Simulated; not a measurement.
**ZnS (F-43m):S_Zn, thermodynamic levels from a 54-atom cell**

Wanted: the transition levels of a antisite in ZnS (F-43m), from a cell of 54 host atoms with 1 Zn taken out and 1 S put in.

Method: place-levels on r2SCAN runs: charge-transition levels and formation energies with image-charge correction and potential alignment at the atomic sites; PAW set soft_1.

**Measured values to reproduce.**

“Electronic, vibrational, and thermodynamic properties of ZnS (zincblende and rocksalt structure)” (2009, arxiv:0911.5022) quotes from earlier work for ZnS, zincblende (literature value, sample not described, 19 K): band gap (direct gap E0 at Gamma) 3.85 eV [literature value at 19 K; includes electron-phonon renormalization, which the paper puts …].

## (1) The structure

The cell holds 54 atoms: 26 Zn and 28 S. Cell: a = 11.435 Å, b = 11.435 Å, c = 11.435 Å, α = 60.0°, β = 60.0°, γ = 60.0°. It derives from ZnS (space group F-43m). Nearest the centre at fractional (0.667, 0.333, 0.667): S47 at 0.00 Å, S22 at 2.33 Å, S40 at 2.33 Å, S24 at 2.33 Å, S28 at 2.33 Å, Zn43 at 3.81 Å, Zn35 at 3.81 Å, Zn11 at 3.81 Å.

Known beforehand: the electronic dielectric constant, 6.09, and the static one, 9.21, computed on the host (DFPT, PBEsol, on the r2SCAN cell), and a cell off the functional's own equilibrium shifts the ionic part.

The cell's shortest repeat is 11.4 Å.

## (2) Charge states

A transition level is the Fermi level at which two charge states cost the same, so each charge needs its own total energy, at its own relaxed structure.

Each atom starts 0.05 Å or so off its site in a random direction: a symmetric start keeps its symmetry, and would miss off-centre moves and Jahn–Teller distortions. Forces are taken at one point at (¼, ¼, ¼). The cell holds 2 electrons more than the neutral one, with a uniform background that keeps it neutral on the whole.

The sampling was tested on the host first: at the k-points planned (1x1x1 shifted 0.25 0.25 0.25) its energy lies 0.049 eV an atom from the dense-mesh value, so the final energies take a denser sampling.

One of the inputs; charge, spin and start change from state to state.

File qm2.relax/input.yaml:

```yaml
crystal:
  lattice:
    - [0.0, 8.08548368, 8.08548368]
    - [8.08548368, 0.0, 8.08548368]
    - [8.08548368, 8.08548368, 0.0]
  atoms:
    - { symbol: Zn, position: [0.0, 0.0, 0.0] }
    - { symbol: S, position: [0.25, 0.25, 0.25] }
[... 2 atom lines left out ...]
    - { symbol: Zn, position: [0.0, 0.0, 0.66666667] }
[... 3 atom lines left out ...]
    - { symbol: Zn, position: [0.0, 0.33333333, 0.33333333] }
    - { symbol: S, position: [0.25, 0.58333333, 0.58333333] }
    - { symbol: Zn, position: [0.0, 0.33333333, 0.66666667] }
[... 10 atom lines left out ...]
    - { symbol: S, position: [0.58333333, 0.25, 0.58333333] }
[... 1 atom line left out ...]
    - { symbol: S, position: [0.58333333, 0.25, 0.91666667] }
    - { symbol: Zn, position: [0.33333333, 0.33333333, 0.0] }
[... 2 atom lines left out ...]
    - { symbol: S, position: [0.58333333, 0.58333333, 0.58333333] }
    - { symbol: Zn, position: [0.33333333, 0.33333333, 0.66666667] }
[... 5 atom lines left out ...]
    - { symbol: Zn, position: [0.33333333, 0.66666667, 0.66666667] }
    - { symbol: S, position: [0.58333333, 0.91666667, 0.91666667] }
    - { symbol: Zn, position: [0.66666667, 0.0, 0.0] }
[... 2 atom lines left out ...]
    - { symbol: S, position: [0.91666667, 0.25, 0.58333333] }
    - { symbol: Zn, position: [0.66666667, 0.0, 0.66666667] }
[... 1 atom line left out ...]
    - { symbol: Zn, position: [0.66666667, 0.33333333, 0.0] }
    - { symbol: S, position: [0.91666667, 0.58333333, 0.25] }
    - { symbol: Zn, position: [0.66666667, 0.33333333, 0.33333333] }
[... 1 atom line left out ...]
    - { symbol: S, position: [0.66666667, 0.33333333, 0.66666667] }
[... 3 atom lines left out ...]
    - { symbol: Zn, position: [0.66666667, 0.66666667, 0.33333333] }
[... 1 atom line left out ...]
    - { symbol: Zn, position: [0.66666667, 0.66666667, 0.66666667] }
    - { symbol: S, position: [0.91666667, 0.91666667, 0.91666667] }
  host:
    repeats: [3, 3, 3]
    atoms:
      - { symbol: Zn, position: [0.0, 0.0, 0.0] }
      - { symbol: S, position: [0.75, 0.75, 0.75] }
total_charge: -2
basis:
  ecutwfc: 500
  xc_grid: 2
hamiltonian:
  xc: r2scan
  pseudopotentials: { kind: paw, paw: { folder: soft_1 } }
kpoints:
  mp_grid: { grid: [1, 1, 1], shift: [0.25, 0.25, 0.25] }
scf:
  occupations: { method: fixed }
  max_iter: 100
output:
  forces: true
  charged_corrections:
    epsilon: 6.09
    static_epsilon: 9.21
    defect_position: [0.666667, 0.333333, 0.666667]
relax:
  f_tol: 0.02
  max_steps: 80
  random_displacement: { amplitude: 0.05, seed: 6398 }
checkpoint:
  write: "../qm2.relax.run"
  compress: false
  write_wavefunctions: true
  write_every: 100000
```

Launch:

```bash
$ dft run input.yaml --threads 4 --pin off --max-ram 15073MiB --backend cpu --events-out ev --progress --plain --runs-dir out
```

Defect states can disperse in a cell of this size, so the energy is taken again at a 2×2×2 shifted mesh, on the relaxed structure.

The run of this state that the levels use, under r2SCAN:

File qm2.point/input.yaml:

```yaml
crystal:
  checkpoint: "../qm2.relax.run"
  host: checkpoint
total_charge: -2
basis:
  ecutwfc: 500
  xc_grid: 2
hamiltonian:
  xc: r2scan
  pseudopotentials: { kind: paw, paw: { folder: soft_1 } }
kpoints:
  mp_grid: { grid: [2, 2, 2], shift: [0.5, 0.5, 0.5] }
scf:
  occupations: { method: fermi_dirac, width: 0.01 }
  max_iter: 100
output:
  forces: true
  eigenvalues: true
  charged_corrections:
    epsilon: 6.09
    static_epsilon: 9.21
    defect_position: [0.666667, 0.333333, 0.666667]
  eigenstates: { localisation: true }
  populations: true
  band_densities: [{ bands: [v1, v1] }, { bands: [c1, c1] }]
  write_density: true
  write_potential: true
  volumetric_format: npy
  elf: true
checkpoint:
  read: "../qm2.relax.run"
  write: "../qm2.point.run"
  compress: false
  write_wavefunctions: false
  write_every: 100000
```

Relaxations under r2SCAN at one point at (¼, ¼, ¼); times on 4 threads of Arm Neoverse V2, shared host:

```csv
charge,moment (μB),occupations,outcome,steps,largest displacement against the far atoms (Å),time
−2,0,fixed,converged,16,1.57,6.1 min
−1,1,fixed,converged,19,1.06,22 min
0,0,fixed,converged,19,0.81,7.4 min
+1,1,fixed,converged,10,0.56,11 min
+2,0,fixed,converged,9,0.37,3.6 min
```

Single points under r2SCAN at a 2×2×2 shifted mesh; times on 4 threads of Arm Neoverse V2, shared host:

```csv
charge,moment (μB),occupations,outcome,time
−2,0,fermi-dirac,converged,3.4 min
−1,1,fermi-dirac,converged,6.7 min
0,0,fermi-dirac,converged,2.8 min
+1,1,fermi-dirac,converged,6.7 min
+2,0,fermi-dirac,converged,2.7 min
```

Distances (Å) from S47 to the nearest atoms after relaxation with r2SCAN:

```csv
charge,moment (μB),1.,2.,3.,4.,5.,6.
−2,0,S 2.20,Zn 2.42,Zn 2.43,S 2.64,S 3.33,S 3.35
−1,1,S 2.22,S 2.40,S 2.83,Zn 3.06,Zn 3.15,S 3.17
0,0,S 2.17,S 2.41,S 2.41,S 3.15,Zn 3.24,Zn 3.24
+1,1,S 2.21,S 2.21,S 2.59,S 2.89,Zn 3.44,Zn 3.44
+2,0,S 2.00,S 2.44,S 2.48,S 2.51,Zn 3.80,Zn 3.81
```

## (3) place-levels, r2SCAN

A charged cell interacts with its images and the background, and its potential has another zero than the host's. place-levels removes the first by a point-charge model, screened by the static dielectric constant since the ions have relaxed around the charge, and the second by comparing potentials at atoms far from the defect.

The host is a run of the defect-free crystal in the same cutoffs, grids and k-points, so that basis and sampling errors cancel in part in the differences. The host is run in a cell of 2 atoms on a matching mesh. Its band edges are searched through the zone by a band path, so the gap is smaller than, or equal to, that on the mesh. Chemical potentials are energies per atom of Zn (hcp) and S (S12 rings, Pnnm, not the stable S8 form), run with the same functional and cutoff.

File levels.point.yaml:

```yaml
host:
  run: host.point.run
states: [qm2.point.run, qm1_M1.point.run, q0.point.run, qp1_M1.point.run, qp2.point.run]
geometry_from:
  qm2.point.run: qm2.relax.run
  qm1_M1.point.run: qm1_M1.relax.run
  q0.point.run: q0.relax.run
  qp1_M1.point.run: qp1_M1.relax.run
  qp2.point.run: qp2.relax.run
  host.point.run: host.relax.run
chemical_potentials:
  Zn:
    energy: -3325.676395
    dataset: "<sha256 of the dataset>"
  S:
    energy: -905.804739
    dataset: "<sha256 of the dataset>"
epsilon: 6.09
static_epsilon: 9.21
vertical:
  - { from: qm2.point.run, to: qm2.point_neutral.run }
  - { from: qm1_M1.point.run, to: qm1_M1.point_neutral.run }
  - { from: qp1_M1.point.run, to: qp1_M1.point_neutral.run }
  - { from: qp2.point.run, to: qp2.point_neutral.run }
```

Launch:

```bash
$ dft place-levels levels.point.yaml -- --threads 4 --pin off --max-ram 15073MiB
```

Numbers of over 12 decimals in the logs are rounded to 6 here.

The log of the run:

```text
[... repeated set-up lines and file paths are left out, and long positions are rounded to six places ...]
(+2/+1) 0.203 eV beneath the valence edge, in the valence band
(+1/0) 0.379 eV above the valence edge, 2.317 eV under the conduction edge
(0/-1) 1.495 eV above the valence edge, 1.201 eV under the conduction edge
(-1/-2) 1.823 eV above the valence edge, 0.872 eV under the conduction edge
formation energy of charge +2: +4.404 eV with the Fermi level at the valence edge
formation energy of charge +1: +4.202 eV with the Fermi level at the valence edge
formation energy of charge 0: +4.580 eV with the Fermi level at the valence edge
formation energy of charge -1: +6.075 eV with the Fermi level at the valence edge
formation energy of charge -2: +7.898 eV with the Fermi level at the valence edge
vertical -2 to 0: no energy, since no alignment is typed
  the change from vertical[0].from (qm2.point.run) to vertical[0].to (qm2.point_neutral.run): by its potential at epsilon 6.09 it stands at 0.822 0.275 0.587, with an rms radius of about 3.1 Å (2.3 1.7 1.3 Å across the planes of the cell's vectors); [...]
vertical -1 to 0: no energy, since no alignment is typed
  the change from vertical[1].from (qm1_M1.point.run) to vertical[1].to (qm1_M1.point_neutral.run): by its potential at epsilon 6.09 it stands at 0.635 0.294 0.645, with an rms radius of about 2.3 Å (1.4 1.1 1.5 Å across the planes of the cell's vectors); [...]
vertical +1 to 0: no energy, since no alignment is typed
  the change from vertical[2].from (qp1_M1.point.run) to vertical[2].to (qp1_M1.point_neutral.run): by its potential at epsilon 6.09 it stands at 0.621 0.274 0.621, with an rms radius of about 0.0 Å (0.0 0.0 0.0 Å across the planes of the cell's vectors); [...]
vertical +2 to 0: no energy, since no alignment is typed
  the change from vertical[3].from (qp2.point.run) to vertical[3].to (qp2.point_neutral.run): by its potential at epsilon 6.09 it stands at 0.620 0.288 0.618, with an rms radius of about 1.7 Å (1.0 1.0 0.9 Å across the planes of the cell's vectors); [...]
  edges by r2scan, gap 2.696 eV; the host is sampled to repeats of 22.87 Å
  the defect's cells are sampled to repeats of 22.87 Å, like sampling
  charge +2: -111890.1150 eV with its correction of +0.723 eV, at epsilon 9.21, aligned at sites: -0.0818 eV, mean over 19 atomic sites at or beyond 5.72 Å from the defect at [0.6667, 0.3333, 0.6667], with +0.000011 for the charge's moments and without [...]
  charge +1: -111884.7258 eV with its correction of +0.173 eV, at epsilon 9.21, aligned at sites: -0.0482 eV, mean over 19 atomic sites at or beyond 5.72 Å from the defect at [0.6667, 0.3333, 0.6667], with -0.000015 for the charge's moments and without [...]
  charge 0: +0.000 eV for its dipole among its images, +0.059 omitted
  charge -1: -111871.6686 eV with its correction of +0.233 eV, at epsilon 9.21, aligned at sites: -0.0114 eV, mean over 19 atomic sites at or beyond 5.72 Å from the defect at [0.6667, 0.3333, 0.6667], with -0.000013 for the charge's moments and without [...]
  charge -2: -111864.2533 eV with its correction of +0.812 eV, at epsilon 9.21, aligned at sites: +0.0373 eV, mean over 19 atomic sites at or beyond 5.72 Å from the defect at [0.6667, 0.3333, 0.6667], with +0.000000 for the charge's moments and without [...]
  of states[4] (qp2.point.run): its alignment with the host at atomic sites is doubtful: the mean over the far sites moves by -0.1130 eV from their farther parts to their nearer, more than 0.05 eV. [...]
  of states[3] (qp1_M1.point.run): its alignment with the host at atomic sites is doubtful: the mean over the far sites moves by -0.0583 eV from their farther parts to their nearer, more than 0.05 eV. [...]
  of states[2] (q0.point.run): the far atoms show a dipole or second moment of the defect's charge, for which the correction takes or leaves out 0.059 eV: further moments aren't read, and the relaxed atoms' own pattern can pass for one, so compare a larger [...]
  of states[1] (qm1_M1.point.run): its alignment with the host at atomic sites is doubtful: the mean over the far sites moves by +0.1008 eV from their farther parts to their nearer, more than 0.05 eV. [...]
  of states[0] (qm2.point.run): it parts from the run at its places by a charge that spreads by about 2.3 Å along one vector (1.6 Å or more is wide), by its potential at epsilon 6.09, taken for that of held ions (one typed too small widens it), where the cell [...]
  of vertical[0].from (qm2.point.run): it parts from the run at its places by a charge that spreads by about 2.3 Å along one vector (1.6 Å or more is wide), by its potential at epsilon 6.09, taken for that of held ions (one typed too small widens it), where [...]
  vertical[0].to (qm2.point_neutral.run): levels filled in part (TS 0.008 eV): its energy is of no whole electron's
  of vertical[1].from (qm1_M1.point.run): stability_check_not_made
  vertical[1].to (qm1_M1.point_neutral.run): levels filled in part (TS 0.005 eV): its energy is of no whole electron's
  of vertical[2].from (qp1_M1.point.run): stability_check_not_made
  of vertical[3].from (qp2.point.run): its sublattices stand up to 0.0142 Å off the host's, which by the two runs' forces adds about +0.02 eV to its energy against the host's, and moves the band edges: relax the crystal first, and build the cells on it
  vertical[3].to (qp2.point_neutral.run): levels filled in part (TS 0.003 eV): its energy is of no whole electron's
```

The job ended after 0.5 s (4 threads of Arm Neoverse V2, shared host).

Under r2SCAN the gap is 2.70 eV, (+2/+1) -0.20 (outside the gap), (+1/0) 0.38, (0/−1) 1.49, (−1/−2) 1.82 eV.

Levels between the charges placed, in eV above the valence top:

```csv
,gap (eV),(+2/+1),(+1/0),(0/−1),(−1/−2)
r2SCAN,2.70,-0.20,0.38,1.49,1.82
```

Corrections by state:

```csv
charge,moment (μB),image terms and alignment (eV),band filling (eV),ε used,"over the lowest of its charge, as the program ranks them, band filling apart (eV)"
+2,0.0,0.723,-,9.21,0.000
+1,1.0,0.173,-,9.21,0.000
0,0.0,0.000,-,-,0.000
−1,1.0,0.233,-,9.21,0.000
−2,0.0,0.812,-,9.21,0.000
```

The charged structures listed were also run neutral, and place-levels reads from each pair, by the potential or the spins, how wide the charge is by which they differ; that can be the carrier of either run.

```csv
charge,rms radius (Å),spread where it is widest against the cell (Å),wide from (Å),reading
+2,1.7,1.04,1.62,narrow
+1,0.0,0.00,1.62,narrow
−1,2.3,1.52,1.62,narrow
−2,3.1,2.31,1.62,wide
```

The neutral runs of these pairs need not share the spin of the lowest neutral state, and very wide values only mean spread over the cell.

From the program's caveats on the states, each cut to its opening words:

- charge +2: its alignment with the host at atomic sites is doubtful: the mean over the far sites moves by -0.1130 eV from their farther parts to their nearer, more than [...]
- charge +2: its sublattices stand up to 0.0142 Å off the host's, which by the two runs' forces adds about +0.02 eV to its energy against the host's, and moves the band [...]
- charge +1 (1 μB): its alignment with the host at atomic sites is doubtful: the mean over the far sites moves by -0.0583 eV from their farther parts to their nearer, more than [...]
- charge +1 (1 μB), −1 (1 μB): flagged: stability check not made
- charge 0: the far atoms show a dipole or second moment of the defect's charge, for which the correction takes or leaves out 0.059 eV: further moments aren't read, and [...]
- charge 0: its sublattices stand up to 0.0093 Å off the host's, which by the two runs' forces adds about +0.01 eV to its energy against the host's, and moves the band [...]
- charge −1 (1 μB): its alignment with the host at atomic sites is doubtful: the mean over the far sites moves by +0.1008 eV from their farther parts to their nearer, more than [...]
- charge −2: it parts from the run at its places by a charge that spreads by about 2.3 Å along one vector (1.6 Å or more is wide), by its potential at epsilon 6.09, taken [...]
- charge −2: its alignment with the host at atomic sites is doubtful: the mean over the far sites moves by +0.1830 eV from their farther parts to their nearer, more than [...]

The host's formation energy from the elements is -0.985 eV per atom; it sets how far the chemical potentials can move.

Limit set by the element alone; other compounds of these elements are not counted. Chemical potentials from the elements' reference states: S 0.00 eV, Zn -1.97 eV. Formation energies (S-rich), with the Fermi level at the valence top and at the conduction bottom (gap 2.70 eV):

```csv
charge,at valence top (eV),at conduction bottom (eV),correction included (eV)
+2,2.43,7.82,0.72
+1,2.23,4.93,0.17
0,2.61,2.61,0.00
−1,4.10,1.41,0.23
−2,5.93,0.54,0.81
```

Fermi level (eV), lowest formation energy (eV) and a bar from the least value:
```
     0.00       2.23 #########################
     0.24       2.48 ############################
     0.49       2.61 ##############################
     0.73       2.61 ##############################
     0.98       2.61 ##############################
     1.22       2.61 ##############################
     1.47       2.61 ##############################
     1.72       2.39 ###########################
     1.96       2.01 #####################
     2.21       1.52 ##############
     2.45       1.03 #######
     2.70       0.54
```

Limit set by the element alone; other compounds of these elements are not counted. Chemical potentials from the elements' reference states: Zn 0.00 eV, S -1.97 eV. Formation energy by charge state (Zn-rich; gap 2.70 eV):

```csv
charge,at valence top (eV),at conduction bottom (eV),correction included (eV)
+2,6.38,11.77,0.72
+1,6.17,8.87,0.17
0,6.55,6.55,0.00
−1,8.05,5.35,0.23
−2,9.87,4.48,0.81
```

Fermi level (eV), lowest formation energy (eV) and a bar from the least value:
```
     0.00       6.17 #########################
     0.24       6.42 ############################
     0.49       6.55 ##############################
     0.73       6.55 ##############################
     0.98       6.55 ##############################
     1.22       6.55 ##############################
     1.47       6.55 ##############################
     1.72       6.33 ###########################
     1.96       5.95 #####################
     2.21       5.46 ##############
     2.45       4.97 #######
     2.70       4.48
```

(Continued in part 2 of 2.)

[Logs are printed without paths, hosts, clocks, repeated set-up lines and the standing remarks that a program may print on its own settings, such as how far it seeks lower states.]

[Hosts, paths, dates, database ids (printed as entryN), source tags and the programs' standing remarks are cut or masked in the printed files.]

[Where a table of states has a column of steps, it counts the stored structures, which are thinned; the runs took as many ionic steps or more.]

[A defect's name tells the site on which it was built; relaxed atoms can leave that site.]

[For some hosts the program warned that the k-mesh of the response run may be too coarse for force constants and the static dielectric constant; such warnings are not shown here.]
